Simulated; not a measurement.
# Formation energy and levels of the self-interstitial Al_i (6-fold void) in AlN (F-43m), part 2 of 2

Wanted: the transition levels of a self-interstitial in AlN (F-43m), from a cell of 54 host atoms with 1 Al put in.

Place-levels on r2SCAN runs: charge-transition levels and formation energies with image-charge correction and potential alignment at the atomic sites; PAW set soft_1.

So far. Step 3 (Levels against the band edges, r2SCAN): Under r2SCAN the gap is 3.92 eV, (+3/+2) 3.06, (+2/+1) 3.65, (+1/0) 4.21 (outside the gap) eV.

**4. The same at the relaxations' own k-points**

The relaxations' own energies give the levels at their sampling, for comparison.

File levels.relax_mesh.yaml:

```yaml
host:
  run: host.relax.run
states: [q0_M1.relax.run, qp1.relax.run, qp2_M1.relax.run, qp3.relax.run, qp1_M2.relax.run]
chemical_potentials:
  Al:
    energy: -540.418346
    dataset: <sha256 of the dataset>
```

Launch:

```console
$ dft place-levels levels.relax_mesh.yaml -- --threads 4 --pin off --max-ram 7536MiB
```

Numbers of over 12 decimals in the logs are rounded to 6 here.

Log:

```text
(+3/+2) 3.091 eV above the valence edge, 0.779 eV under the conduction edge
(+2/+1) 3.693 eV above the valence edge, 0.178 eV under the conduction edge
(+1/0) 4.075 eV above the valence edge, in the conduction band
formation energy of charge +3: -0.946 eV with the Fermi level at the valence edge
formation energy of charge +2: +2.145 eV with the Fermi level at the valence edge
formation energy of charge +1: +5.838 eV with the Fermi level at the valence edge
formation energy of charge 0: +9.913 eV with the Fermi level at the valence edge
  edges by r2scan, gap 3.870 eV; the host is sampled to repeats of 9.27 Å
[... the lines on each state left out ...]
```

Wall time 0.17 s (4 threads of Arm Neoverse V1, shared host).

Levels between neighbouring charges, in eV above the valence top:

|  | gap (eV) | (+3/+2) | (+2/+1) | (+1/0) |
| --- | --- | --- | --- | --- |
| one point at (¼, ¼, ¼) | 3.87 | 3.09 | 3.69 | 4.07 |
| a 2×2×2 shifted mesh | 3.92 | 3.06 | 3.65 | 4.21 |

Going from one point at (¼, ¼, ¼) to a 2×2×2 shifted mesh moves the levels that carry no band-filling term by up to 0.13 eV and formation energies against the elements by up to 0.22 eV.

**5. place-levels, PBEsol**

PBEsol on the same structure is run to see how far the result rests on the functional, though not on the errors that semilocal functionals share.

File qp1.pbesol/input.yaml:

```yaml
crystal:
  checkpoint: "../qp1.relax.run"
  host: checkpoint
total_charge: 1
basis:
  ecutwfc: 420
  xc_grid: 2
hamiltonian:
  xc: pbesol
  pseudopotentials: { kind: paw, paw: { folder: soft_1 }, xc_functional: pbe }
kpoints:
  mp_grid: { grid: [2, 2, 2], shift: [0.5, 0.5, 0.5] }
scf:
  occupations: { method: fermi_dirac, width: 0.01 }
  max_iter: 100
output:
  forces: true
  eigenvalues: true
  charged_corrections:
    epsilon: 4.64
    static_epsilon: 8.51
    defect_position: [0.875, 0.208333, 0.208333]
checkpoint:
  write: "../qp1.pbesol.run"
  compress: false
  write_wavefunctions: false
  write_every: 100000
```

Elapsed: 21 s, on 4 threads; peak memory 1.9 GiB; 82 s of CPU time.

File levels.pbesol.yaml:

```yaml
host:
  run: host.pbesol.run
  levels_from: { run: edges.pbesol.run }
states: [q0_M1.pbesol.run, qp1.pbesol.run, qp2_M1.pbesol.run, qp3.pbesol.run, qp1_M2.pbesol.run]
geometry_from:
  q0_M1.pbesol.run: q0_M1.relax.run
  qp1.pbesol.run: qp1.relax.run
  qp2_M1.pbesol.run: qp2_M1.relax.run
  qp3.pbesol.run: qp3.relax.run
  qp1_M2.pbesol.run: qp1_M2.relax.run
  host.pbesol.run: host.relax.run
chemical_potentials:
  Al:
    energy: -524.554572
    dataset: <sha256 of the dataset>
```

Launch:

```console
$ dft place-levels levels.pbesol.yaml -- --threads 4 --pin off --max-ram 7536MiB
```

Log:

```text
(+3/+2) 2.566 eV above the valence edge, 0.613 eV under the conduction edge
(+2/+1) 3.134 eV above the valence edge, 0.046 eV under the conduction edge
(+1/0) 3.859 eV above the valence edge, in the conduction band
formation energy of charge +3: -0.568 eV with the Fermi level at the valence edge
formation energy of charge +2: +1.999 eV with the Fermi level at the valence edge
formation energy of charge +1: +5.132 eV with the Fermi level at the valence edge
formation energy of charge 0: +8.992 eV with the Fermi level at the valence edge
  edges by pbesol of host.levels_from (edges.pbesol.run), its mesh sampled to repeats of 33.99 Å (the valence edge +0.058 eV and the conduction edge -0.411 eV from those of the host's own run), gap 3.179 eV; the host is sampled to repeats of 18.54 Å
[... the lines on each state left out ...]
```

It took 0.37 s on 4 threads.

Under PBEsol the gap is 3.18 eV, (+3/+2) 2.57, (+2/+1) 3.13, (+1/0) 3.86 (outside the gap) eV.

**6. The ladder**

Levels between neighbouring charges, in eV above each run's own valence top:

|  | gap (eV) | (+3/+2) | (+2/+1) | (+1/0) | CPU time a state at this stage (restarts are quicker than cold starts) |
| --- | --- | --- | --- | --- | --- |
| r2SCAN, 2×2×2 shifted mesh | 3.92 | 3.06 | 3.65 | 4.21 | 6.2 min |
| PBEsol on r2SCAN structures, 2×2×2 shifted mesh | 3.18 | 2.57 | 3.13 | 3.86 | 3 min |

**7. Results**

| Property | Result |
| --- | --- |
| gap of the host | 3.92 eV (r2SCAN) |
| level (plus 3/plus 2) | 3.06 eV above the valence top |
| level (plus 2/plus 1) | 3.65 eV above the valence top |
| level (plus 1/0) | 4.21 eV above the valence top, past the conduction bottom |
| lowest of the charges placed, just above the valence top (0.02 eV) | +3 |
| lowest of the charges placed, just below the conduction bottom (0.02 eV) | +1 |
| lowest formation energy at mid-gap of the charges run, elemental references | 4.78 eV |
| standing of these levels | doubtful, see below |

What this shows: Of the charges placed (0, +1, +2 and +3), the lowest changes at 3.06 eV (+3/+2) and 3.65 eV (+2/+1) above the valence top, in a gap of 3.92 eV. A neutral run at a charged structure lies 0.20 eV below the neutral state placed. Unless it holds a band carrier, charge 0 isn't at its lowest here, and with that energy the steps would read (+1/0) 4.01 eV, which can change which charges are lowest. (+3/+2) and (+2/+1) lie nearer to a band edge than the share of the finite-size correction in them (1.61 and 1.14 eV), and that correction holds for a localised charge alone. Charges above +3 and below 0 were not placed, so these runs say nothing of levels that involve them. States placed: +3 at 0 μB; +2 at 1 μB; +1 at 0 μB and 2 μB; 0 at 1 μB. Other spin states or structures, where not listed, weren't placed. Corrections reach 3.3 eV, so the cell is small for these charges and their levels are rough. At charge +1, +2 and +3 the atom put in ends up to 0.9 Å from its starting place, so the name tells the start alone and the levels can join different sites. Going from one point at (¼, ¼, ¼) to a 2×2×2 shifted mesh moves the levels that carry no band-filling term by up to 0.13 eV and formation energies against the elements by up to 0.22 eV. The program doubts the alignment of potentials for at least one state, a sign that the cell is small. What this leaves open: r2SCAN makes the gap too small and tends to spread out bound carriers; where a gas molecule sets a chemical potential or the host's formation energy, its binding is uncorrected; force components of up to 0.51 eV/Å remain in a run at the final settings.

[Logs are printed without paths, hosts, clocks, repeated set-up lines and the standing remarks that a program may print on its own settings, such as how far it seeks lower states.]

[Hosts, paths, dates, database ids (printed as entryN), source tags and the programs' standing remarks are cut or masked in the printed files.]

[Where a table of states has a column of steps, it counts the stored structures, which are thinned; the runs took as many ionic steps or more.]

[A defect's name tells the site on which it was built; relaxed atoms can leave that site.]

[For some hosts the program warned that the k-mesh of the response run may be too coarse for force constants and the static dielectric constant; such warnings are not shown here.]
